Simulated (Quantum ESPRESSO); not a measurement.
# CaS (Oldhamite): how dense a q mesh, part 3 of 4

Wanted: the dispersion of CaS (Oldhamite) from q meshes of several sizes.

Quantum ESPRESSO 7.5; DFT LDA, scalar-relativistic, plane waves, PseudoDojo stringent norm-conserving pseudopotentials.

So far. Step 7 (Dispersion): All branches are real along the path. Step 8 (Sums over the zone): At 300 K the heat capacity has reached 92 % of the Dulong-Petit value. The relaxed cell has a = 5.562 Å (conventional setting).

The database entry behind the starting cell differs from later determinations by our own check (0.1 to 0.3 % short, probably kX units), so it need not match the best structure at ambient conditions.

### 9. Zone-centre analysis

A rigid shift of the crystal must cost nothing, but grids and finite bases break this; the acoustic sum rule is imposed before the matrix is diagonalised again. With Born charges the intensities follow, and the static dielectric tensor.

dynmat.in reads:

```
&INPUT
  fildyn = 'x.dyn1'
  asr    = 'simple'
  fileig = 'dynmat.eig'
  lperm  = .true.
/
```

Command:

```console
$ dynmat.x -in dynmat.in > dynmat.out
```

Numbers of over 12 decimals in the logs are rounded to 6 here.

What it wrote:

```text
[banner, memory and clock lines left out]
Program DYNMAT v.7.5

     Reading Dynamical Matrix from file x.dyn1
     ...Force constants read
     ...epsilon and Z* read
     A direction for q was not specified:TO-LO splitting will be absent

     Polarizability (A^3 units)
     multiply by 0.404046 for Clausius-Mossotti correction
        15.148616   -0.000000   -0.000000
        -0.000000   15.148616    0.000000
        -0.000000    0.000000   15.148616

     IR activities are in (D/A)^2/amu units

# mode   [cm-1]    [THz]      IR
    1      0.00    0.0000    0.0000
    2      0.00    0.0000    0.0000
    3      0.00    0.0000    0.0000
    4    242.58    7.2723    7.2076
    5    242.58    7.2723    7.2076
    6    242.58    7.2723    7.2076

Electronic dielectric permittivity tensor (relative, adimensional)
         5.424894   -0.000000   -0.000000
        -0.000000    5.424894    0.000000
        -0.000000    0.000000    5.424894

 ... with zone-center polar mode contributions
        11.497389    0.000000    0.000000
         0.000000   11.497389    0.000000
         0.000000    0.000000   11.497389
```

It took 0.45 s on 1 thread of Arm Neoverse V2, shared host.

Numbers from this step:

```yaml
mean_static_dielectric_constant: 11.50
```

Unit eigenvectors of the mass-weighted matrix after the sum rule; no LO-TO term. The modes at Γ (shares of kinetic energy by element, %):

| mode | frequency (cm⁻¹) | symmetry | Ca % | S % |
| --- | --- | --- | --- | --- |
| 1 | 0.0 | acoustic | 56 | 44 |
| 2 | 0.0 | acoustic | 56 | 44 |
| 3 | 0.0 | acoustic | 56 | 44 |
| 4 | 242.6 | T1u | 44 | 56 |
| 5 | 242.6 | T1u | 44 | 56 |
| 6 | 242.6 | T1u | 44 | 56 |

Displacements in mode 5 (242.6 cm⁻¹), the largest set to 1:
```
Ca1  0.00  0.00 -0.80
S2   0.00  0.00  1.00
```

Degenerate modes summed, no LO-TO term. Infrared lines, with heights relative to the strongest:

| position (cm⁻¹) | lines merged | label | IR intensity, relative |
| --- | --- | --- | --- |
| 243 | 3 | T1u | 100 |

Static dielectric tensor (ions relaxed, fixed cell):

```
11.50  0.00  0.00
 0.00 11.50  0.00
 0.00  0.00 11.50
```

The rule moves no optical mode by more than 0.1 cm⁻¹.

### 10. The LO-TO splitting (1 0 0)

A longitudinal polar mode sets up a macroscopic field that stiffens it; the term hangs on the direction from which q goes to zero.

dynmat.in reads:

```
&INPUT
  fildyn = 'x.dyn1'
  asr    = 'simple'
  fileig = 'dynmat.eig'
  q(1)   = 1.0
  q(2)   = 0.0
  q(3)   = 0.0
/
```

Command:

```console
$ dynmat.x -in dynmat.in > dynmat.out
```

What it wrote:

```text
[banner, memory and clock lines left out]
Program DYNMAT v.7.5

     Reading Dynamical Matrix from file x.dyn1
     ...Force constants read
     ...epsilon and Z* read

     Polarizability (A^3 units)
     multiply by 0.404046 for Clausius-Mossotti correction
        15.148616   -0.000000   -0.000000
        -0.000000   15.148616    0.000000
        -0.000000    0.000000   15.148616

     IR activities are in (D/A)^2/amu units

# mode   [cm-1]    [THz]      IR
    1     -0.00   -0.0000    0.0000
    2      0.00    0.0000    0.0000
    3      0.00    0.0000    0.0000
    4    242.58    7.2723    7.2076
    5    242.58    7.2723    7.2076
    6    353.15   10.5870    7.2076
```

Run time: 0.45 s. Hardware: 1 thread.

Numbers from this step:

| Item | Value |
| --- | --- |
| highest mode moved by the LO-TO term | 353.1 cm⁻¹ |

Zone-centre frequencies as printed; negative means imaginary. Modes:

| mode | frequency (cm⁻¹) |
| --- | --- |
| 1 | 0 |
| 2 | 0 |
| 3 | 0 |
| 4 | 242.6 |
| 5 | 242.6 |
| 6 | 353.1 |

The field moves one mode, from 243 to 353 cm⁻¹; the others stay.

### 11. Phonons on a q mesh, q mesh 1×1×1

Linear response treats each wavevector in the unit cell, with no supercell; the 1×1×1 mesh fixes the range of the force constants to be had.

It starts from a fresh copy of the ground state of step 4.

ph.in reads:

```
phonons
&INPUTPH
  prefix = 'x'
  outdir = './tmp'
  fildyn = 'x.dyn'
  tr2_ph = 1.0d-18
  epsil  = .true.
  ldisp  = .true.
  nq1    = 1
  nq2    = 1
  nq3    = 1
/
```

Command:

```console
$ OMP_NUM_THREADS=1 mpirun -n 4 ph.x -nk 4 -in ph.in > ph.out
```

What it wrote:

```text
[banners, grids, parts of the stress and lines that vanish by symmetry left out]
[banner, memory and clock lines left out]
Program PHONON v.7.5

[...]
Exchange-correlation= PW
                           (   1   4   0   0   0   0   0)
[...]
(   1 q-points):
[...]
kinetic-energy cut-off    =      72.0000  Ry
     charge density cut-off    =     288.0000  Ry
     convergence threshold     =      1.0E-18
[...]
Exchange-correlation= PW
                           (   1   4   0   0   0   0   0)
[...]
q = (   0.0000000   0.0000000   0.0000000 )
     49 Sym.Ops. (with q -> -q+G )
     G cutoff =  402.9895  (  23973 G-vectors)     FFT grid: ( 45, 45, 45)
     number of k points=    29
[...]
Mode symmetry, O_h (m-3m)  point group:
[...]
Dielectric constant
[...]
End of electric fields calculation
          Dielectric constant in cartesian axis
[...]
Ez  (        0.00000       -0.00000        2.35704 )
           atom    2  S     Mean Z*:       -2.36082
      Ex  (       -2.36082        0.00000        0.00000 )
      Ey  (        0.00000       -2.36082       -0.00000 )
      Ez  (        0.00000       -0.00000       -2.36082 )
          Effective charges Sum: Mean:       -0.00378
[...]
Effective charges (d Force / dE) in cartesian axis with asr applied:
           atom    1  Ca    Mean Z*:        2.35893
[...]
atom    2  S     Mean Z*:       -2.35893
[...]
Effective charges (d P / du) in cartesian axis
[...]
q = (    0.000000000   0.000000000   0.000000000 )
[...]
freq (    1) =       0.032938 [THz] =       1.098689 [cm-1]
     freq (    2) =       0.032938 [THz] =       1.098689 [cm-1]
     freq (    3) =       0.032938 [THz] =       1.098689 [cm-1]
     freq (    4) =       7.272331 [THz] =     242.578848 [cm-1]
     freq (    5) =       7.272331 [THz] =     242.578848 [cm-1]
     freq (    6) =       7.272331 [THz] =     242.578848 [cm-1]
[...]
Mode symmetry, O_h (m-3m)  point group:
     freq (   1-   3) =          1.1  [cm-1]   --> T_1u G_15  G_4- I
     freq (   4-   6) =        242.6  [cm-1]   --> T_1u G_15  G_4- I
```

The job ended after 1.9 min (4 MPI ranks; 7.5 min of CPU time).

Read from the output:

| Property | Result |
| --- | --- |
| lowest mode on the q mesh (acoustic ones at the zone centre apart) | 242.6 cm⁻¹ |

Frequencies (cm⁻¹) at each irreducible wavevector; negative means imaginary. Frequencies by wavevector:

| q (fractions) | star | mode 1 | mode 2 | mode 3 | mode 4 | mode 5 | mode 6 |
| --- | --- | --- | --- | --- | --- | --- | --- |
| 0 0 0 | 1 | 1.1 | 1.1 | 1.1 | 242.6 | 242.6 | 242.6 |

### 12. Fourier transform to real space, q mesh 1×1×1

The dynamical matrices of the mesh are Fourier-transformed to force constants in real space, after the long-range dipole part is taken out.

q2r.in reads:

```
&INPUT
  fildyn = 'x.dyn'
  zasr   = 'simple'
  flfrc  = 'x.fc'
/
```

Command:

```console
$ q2r.x < q2r.in > q2r.out
```

What it wrote:

```text
[banners, grids, parts of the stress and lines that vanish by symmetry left out]
[banner, memory and clock lines left out]
Program Q2R v.7.5

  reading grid info from file x.dyn0

  reading force constants from file x.dyn1
 macroscopic fields = T
   5.42489  -0.00000  -0.00000
  -0.00000   5.42489   0.00000
[...]
na=            1
[...]
na=            2
[...]
0.00000  -2.36082  -0.00000
   0.00000  -0.00000  -2.36082
  alpha Ewald:    1.399269
  nqs=            1
 q=   0.00000000  0.00000000  0.00000000

      q-space grid ok, #points =    1

      fft-check success (sum of imaginary terms < 10^-12)
```

Elapsed: 0.45 s, on 1 thread.

### 13. Interpolated phonon bands, q mesh 1×1×1

From the force constants any wavevector is cheap; points of the mesh come back as solved, but for the sum rule and, in polar crystals, the LO-TO term at Γ; the rest is interpolation.

matdyn.in reads:

```
&INPUT
  asr              = 'simple'
  flfrc            = 'x.fc'
  flfrq            = 'x.freq'
  flvec            = 'x.modes'
  q_in_band_form   = .true.
  q_in_cryst_coord = .true.
/
8
  0.0000000   0.0000000   0.0000000  12  ! GAMMA
 -0.0000000   0.5000000   0.5000000  12  ! X
 -0.0000000   0.6250000   0.3750000   1  ! U
 -0.3750000   0.3750000   0.0000000  12  ! K
  0.0000000   0.0000000   0.0000000  12  ! GAMMA
 -0.0000000   0.5000000  -0.0000000  12  ! L
 -0.2500000   0.5000000   0.2500000  12  ! W
 -0.0000000   0.5000000   0.5000000   1  ! X
```

Command:

```console
$ matdyn.x -in matdyn.in > matdyn.out
```

What it wrote:

```text
[banner, memory and clock lines left out]
Program MATDYN v.7.5

 mass for atomic type   1 not given; uses mass from file x.fc
 mass for atomic type   2 not given; uses mass from file x.fc
```

Elapsed: 0.45 s, on 1 thread.

Matdyn.x, sum rule simple. The phonon branches at the labelled points (cm⁻¹):

| point | branch 1 | branch 2 | branch 3 | branch 4 | branch 5 | branch 6 |
| --- | --- | --- | --- | --- | --- | --- |
| Γ | 0 | 0 | 0 | 243 | 243 | 353 |
| halfway | 98 | 98 | 98 | 222 | 222 | 328 |
| X | 138 | 138 | 139 | 199 | 199 | 283 |
| halfway | 143 | 143 | 144 | 196 | 196 | 279 |
| U | 156 | 156 | 158 | 186 | 186 | 269 |
| jump to K | 156 | 156 | 181 | 186 | 186 | 254 |
| halfway | 109 | 109 | 109 | 217 | 217 | 323 |
| Γ | 0 | 0 | 0 | 243 | 243 | 353 |
| halfway | 92 | 92 | 92 | 224 | 224 | 332 |
| L | 162 | 162 | 170 | 181 | 181 | 275 |
| halfway | 162 | 162 | 170 | 181 | 181 | 270 |
| W | 162 | 162 | 170 | 181 | 181 | 257 |
| halfway | 148 | 148 | 149 | 192 | 192 | 276 |
| X | 138 | 138 | 139 | 199 | 199 | 283 |

The phonon branches as a text plot (rows in cm⁻¹):

```
    346 |*****                    **********
    331 |     **                 *          **
    316 |       **             **             *
    302 |         **          *                **
    287 |           ****     *                                 **
    272 |               *****                    *******    ***
    257 |                                               ****
    243 |****                      *******
    228 |    ***                 **       ***
    213 |       ***            **            **
    199 |          ******     *                **             ***
    184 |                *****                   *************
    169 |                 ***                    ***********
    154 |               ******                   *************
    140 |          ******     *                **             ***
    125 |        **            *              *
    110 |       *               *            *
     96 |      *                 *          *
     81 |     *                   *        *
     66 |    *                            *
     51 |   *                      *     *
     37 |  *                        *   *
     22 | *                          **
      7 |*                             *
         Γ           X  U|K            Γ         L        W     X
```

### 14. Density of states, q mesh 1×1×1

Sums over the zone need many more wavevectors than were solved, so the interpolation is sampled on a dense mesh.

matdyn.in reads:

```
&INPUT
  asr    = 'simple'
  flfrc  = 'x.fc'
  dos    = .true.
  fldos  = 'x.dos'
  nk1    = 14
  nk2    = 14
  nk3    = 14
  deltaE = 0.3
/
```

Command:

```console
$ matdyn.x -in matdyn.in > matdyn.out
```

What it wrote:

```text
[banner, memory and clock lines left out]
Program MATDYN v.7.5

 mass for atomic type   1 not given; uses mass from file x.fc
 mass for atomic type   2 not given; uses mass from file x.fc
```

The job ended after 6.2 s (1 thread).

The phonon density of states has structure finer than the step of the table below, so its rows give means over 10 cm⁻¹, whole bins alone (the curve runs from 0 to 353 cm⁻¹). Peaks (cm⁻¹: height): total 159.6: 0.0940, 182.7: 0.114; Ca 159.6: 0.0844, 186.9: 0.0231; S 182.7: 0.0953.

Tetrahedra. The phonon density of states by wavenumber; means over each step; values in 1/cm⁻¹/cell:

| wavenumber (cm⁻¹) | total | Ca | S |
| --- | --- | --- | --- |
| 10 | 4.1e-5 | 2.0e-5 | 1.9e-5 |
| 20 | 1.5e-4 | 8.3e-5 | 6.3e-5 |
| 30 | 7.4e-4 | 4.1e-4 | 3.3e-4 |
| 40 | 0.00134 | 7.5e-4 | 5.9e-4 |
| 50 | 0.00236 | 0.00133 | 0.00104 |
| 60 | 0.00346 | 0.00194 | 0.00151 |
| 70 | 0.00505 | 0.00286 | 0.00220 |
| 80 | 0.00688 | 0.00391 | 0.00297 |
| 90 | 0.00935 | 0.00536 | 0.00399 |
| 100 | 0.0124 | 0.00718 | 0.00520 |
| 110 | 0.0165 | 0.00973 | 0.00682 |
| 120 | 0.0218 | 0.0131 | 0.00870 |
| 130 | 0.0277 | 0.0173 | 0.0104 |
| 140 | 0.0392 | 0.0262 | 0.0131 |
| 150 | 0.0510 | 0.0380 | 0.0130 |
| 160 | 0.0558 | 0.0475 | 0.00835 |
| 170 | 0.0184 | 0.0120 | 0.00647 |
| 180 | 0.0528 | 0.0155 | 0.0373 |
| 190 | 0.0694 | 0.0206 | 0.0488 |
| 200 | 0.0433 | 0.0145 | 0.0288 |
| 210 | 0.0270 | 0.0104 | 0.0166 |
| 220 | 0.0190 | 0.00780 | 0.0112 |
| 230 | 0.0150 | 0.00582 | 0.00918 |
| 240 | 0.0113 | 0.00361 | 0.00768 |
| 250 | 0.0111 | 0.00335 | 0.00771 |
| 260 | 0.0140 | 0.00471 | 0.00929 |
| 270 | 0.0126 | 0.00449 | 0.00807 |
| 280 | 0.00878 | 0.00329 | 0.00550 |
| 290 | 0.00612 | 0.00238 | 0.00373 |
| 300 | 0.00580 | 0.00236 | 0.00344 |
| 310 | 0.00881 | 0.00371 | 0.00510 |
| 320 | 0.00902 | 0.00386 | 0.00516 |
| 330 | 0.00710 | 0.00308 | 0.00402 |
| 340 | 0.00492 | 0.00215 | 0.00276 |

### 15. Side by side: q mesh 4x4x4 and q mesh 1x1x1

Worked out from the results:

| Item | Value |
| --- | --- |
| root-mean-square difference on the path | 36.5 cm⁻¹ |
| largest difference on the path | 100.9 cm⁻¹ |

The two runs side by side. Further quantities:

| quantity | q mesh 4x4x4 | q mesh 1x1x1 |
| --- | --- | --- |
| CPU time (s, shared host) | 11000 | 480 |

(Part 3 of 4 ends here.)

[Host names and launcher messages were left out of these logs when they were recorded.]

[Logs are printed without paths, hosts, clocks, repeated set-up lines and the standing remarks that a program may print on its own settings, such as how far it seeks lower states.]

[Hosts, paths, dates, database ids (printed as entryN), source tags and the programs' standing remarks are cut or masked in the printed files.]
